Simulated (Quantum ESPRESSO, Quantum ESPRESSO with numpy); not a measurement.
# BAs: polar coupling, polarons and model mobilities, part 2 of 2

Estimate the carrier mobilities of BAs from masses, dielectric constants, phonons and deformation potentials.

Quantum ESPRESSO 7.5; DFT LDA, scalar-relativistic, plane waves, PseudoDojo norm-conserving pseudopotentials.

So far, mean eps_0 (ions relaxed, fixed cell): step 6 (modes, infrared intensities and the static constant) 9.92.

## 8. Polaron and mobility models

The masses and dielectric data now enter closed formulas: Feynman's polaron for polar coupling, and, with the potentials and the stiffness, relaxation times for acoustic, polar and impurity scattering.

This step: DFT LDA, scalar-relativistic, plane waves, PseudoDojo norm-conserving pseudopotentials (Quantum ESPRESSO with numpy post-processing).

Numbers from this step:

- electron hydrogenic level: 40.6 meV, effective-mass donor or acceptor, conductivity mass and static constant
- electron bohr radius: 17.9 Å
- hole hydrogenic level: 38.6 meV, effective-mass donor or acceptor, conductivity mass and static constant
- hole bohr radius: 18.8 Å
- Fröhlich estimate of the gap shift: -1.2 meV, zero-point, weak-coupling estimate
- Wannier exciton binding: 20.1, 19.8 meV, with eps_inf and with eps_static

Parabolic valleys; elastic rates added, polar scattering with in-scattering (Rode's ladder). Electrons at 300 K, model:

```csv
n = N_ionised (cm^-3),mobility (cm²/Vs),|S| (uV/K),conductivity (S/cm),power factor (uW/cm K²)
1.00e15,3620,1075,0.58,0.67
1.00e16,2980,893,4.78,3.81
1.00e17,1790,727,28.7,15.2
1.00e18,744,565,119,38
1.00e19,342,363,547,72.3
1.00e20,252,149,4040,90.2
```

Parabolic valleys; elastic rates added, polar scattering with in-scattering (Rode's ladder). Holes at 300 K, model:

```csv
n = N_ionised (cm^-3),mobility (cm²/Vs),|S| (uV/K),conductivity (S/cm),power factor (uW/cm K²)
1.00e15,4670,1025,0.749,0.786
1.00e16,3760,844,6.03,4.29
1.00e17,2140,680,34.3,15.8
1.00e18,835,518,134,35.9
1.00e19,353,320,565,57.8
1.00e20,196,125,3130,48.8
```

Isotropic Froehlich model, one effective LO mode; binding, v, w, mass and radius near 0 K, while the mobility takes v and w at 300 K. Polarons, by row:

```csv
carrier,Froehlich alpha,alpha hw (meV),Feynman binding energy (meV),v,w,model mass v²/w² (band masses),radius (Å),Hellwarth mobility at 300 K (cm²/Vs)
electron,0.00678,0.574,0.577,2.95,2.95,1,345,33400
hole,0.00702,0.595,0.598,2.95,2.95,1,327,33900
```

300 K, model. Table of mobility by carriers; values in cm²/Vs:

```csv
carriers (cm^-3),"electron, mobility","hole, mobility"
1.0e15,3620,4670
1.0e16,2980,3760
1.0e17,1790,2140
1.0e18,744,835
1.0e19,342,353
1.0e20,252,196
```

Models at n = N_ionised = 1e16 cm^-3; no intervalley or optical deformation scattering. Electron mobility against temperature; values in cm²/Vs:

```csv
temperature (K),Hellwarth polaron,acoustic,polar optical,impurity,total
100,9.1e6,21300,7.3e7,12800,6060
150,5.0e5,11600,2.8e6,20300,5420
200,1.2e5,7540,5.4e5,28600,4470
300,33400,4100,93600,46800,2980
400,17800,2670,36200,66900,2090
500,12300,1910,19900,88500,1560
700,7980,1150,10100,1.4e5,977
```

Models at n = N_ionised = 1e16 cm^-3; no intervalley or optical deformation scattering. Table of hole mobility by temperature; values in cm²/Vs:

```csv
temperature (K),Hellwarth polaron,acoustic,polar optical,impurity,total
100,9.2e6,28300,7.4e7,13700,7110
150,5.1e5,15400,2.9e6,21900,6580
200,1.3e5,10000,5.5e5,30800,5540
300,33900,5450,95000,50500,3760
400,18100,3540,36700,72200,2650
500,12500,2530,20200,95600,1980
700,8100,1530,10200,1.5e5,1250
```

Formulas: α = (e²/4πε₀ħ)(1/ε∞ − 1/ε₀)√(m/2ħω) with the density-of-states mass of one valley; Feynman's variational v and w at temperature (Ōsaka), with Hellwarth's mobility on the conductivity mass; acoustic rate ∝ D² kT g(E)/C; Brooks–Herring impurities; elastic rates added at each energy, and the polar term solved with its in-scattering on Rode's ladder of energies E ± ħω; hydrogenic level 13.6 eV · m/ε₀² on the conductivity mass. The relaxation-time rows were computed again from the same inputs, since a first pass had left out the in-scattering and read low.

The models took:

| Quantity | Value |
| --- | --- |
| masses from | DFT LDA, scalar-relativistic, plane waves, PseudoDojo norm-conserving pseudopotentials  |
| coupling from | DFT LDA, scalar-relativistic, plane waves, PseudoDojo norm-conserving pseudopotentials  |
| ε∞ | 9.836  |
| ε static | 9.922  |
| LO energy | 84.76 meV, effective (Hellwarth-Biaggio B) |
| longitudinal modulus | 303.9 GPa |
| potential reference | deepest semicore band  |
| electron DOS mass | 0.372 m_e, one valley and band |
| electron conductivity mass | 0.293 m_e |
| electron valleys or bands | 6  |
| electron deformation potential | 8.25 eV (0.5 at least) |
| hole DOS mass | 0.4 m_e, one valley and band |
| hole conductivity mass | 0.279 m_e |
| hole valleys or bands | 3  |
| hole deformation potential | 6.95 eV (0.5 at least) |

## 9. Outcome

| Quantity | Value |
| --- | --- |
| electron polaron | α = 0.00678, binding 0.577 meV, Hellwarth mobility (polar modes) 33400 cm²/Vs at 300 K |
| hole polaron | α = 0.00702, binding 0.598 meV, Hellwarth mobility (polar modes) 33900 cm²/Vs at 300 K |
| electron mobility, model, 300 K, 1e17 cm⁻³ | 1790 cm²/Vs |
| hole mobility, model, 300 K, 1e17 cm⁻³ | 2140 cm²/Vs |
| electron hydrogenic level | 40.6 meV, effective-mass donor or acceptor, conductivity mass and static constant |
| electron bohr radius | 17.9 Å |
| hole hydrogenic level | 38.6 meV, effective-mass donor or acceptor, conductivity mass and static constant |
| hole bohr radius | 18.8 Å |
| Fröhlich estimate of the gap shift | -1.2 meV, zero-point, weak-coupling estimate |
| Wannier exciton binding | 20.1, 19.8 meV, with eps_inf and with eps_static |

In words: The relaxation-time mobilities include in-scattering, computed again from the inputs after a first pass without it. Both carriers couple weakly to the polar modes (α under 1), and a band picture holds. Two models stand side by side: the polaron model dresses the carrier and counts polar modes alone, while the relaxation-time model keeps the bare mass and adds acoustic and impurity scattering, so their mobilities need not agree. Hellwarth's formula also reads low where kT is well under the phonon energy, by about 3kT/2ħω. For electrons at 300 K and 1e16 cm⁻³ the acoustic scattering limits the model's mobility. For holes at 300 K and 1e16 cm⁻³ the acoustic scattering limits the model's mobility. These are closed-form models on parabolic, isotropic bands, good for trends. They leave out intervalley, optical deformation and piezoelectric scattering, so where polar coupling is weak the mobilities can be several times too high, for holes up to ten times. Semilocal functionals usually give gaps that are too small, and light masses that are too light along with them. Spin–orbit coupling is left out, which can shift and split bands of the heavier elements.

Computed beside measured:

```
                  quantity  measured  LDA PseudoDojo norm-conserving, Quantum ESPRESSO
band gap (direct gap) (eV)      4.12                                   3.26 (-0.86 eV)
```

Measured values from arxiv:1911.04914 (2019).

Verdict: The band gap is off by -0.86 eV: a clear miss. Local and semilocal functionals usually give gaps below the measured ones. An optical gap can lie under the band gap by the exciton's binding. Zero-point and thermal motion shift the measured gap.

Measured cost of this study's runs, whether or not they are used above (LDA, BAs, 2 atoms, cutoff 80 Ry), on shared hosts:

| program | run | k-mesh | hardware | runs | wall time |
| --- | --- | --- | --- | --- | --- |
| Quantum ESPRESSO's pw.x | SCF | 10×10×10 | 8 MPI ranks of Arm Neoverse V1 | 1 | 4.4 s |
| Quantum ESPRESSO's pw.x | bands at fixed density | – | 8 MPI ranks of Arm Neoverse V1 | 1 | 7.4 s |
| Quantum ESPRESSO's ph.x | phonons by linear response | 10×10×10 | 8 MPI ranks of Arm Neoverse V1 | 1 | 70 s |
| Quantum ESPRESSO's dynmat.x | zone-centre modes, IR and Raman | 10×10×10 | 1 thread of Arm Neoverse V1 | 2 | 0.45 s each |

Each time is that of one step. Some steps read the files of earlier runs, which need not all be listed here.

[Launcher and loader lines and one remark on files are left out of these logs.]

[Logs are printed without paths, hosts, clocks, repeated set-up lines and the standing remarks that a program may print on its own settings, such as how far it seeks lower states.]

[Hosts, paths, dates, database ids (printed as entryN), source tags and the programs' standing remarks are cut or masked in the printed files.]
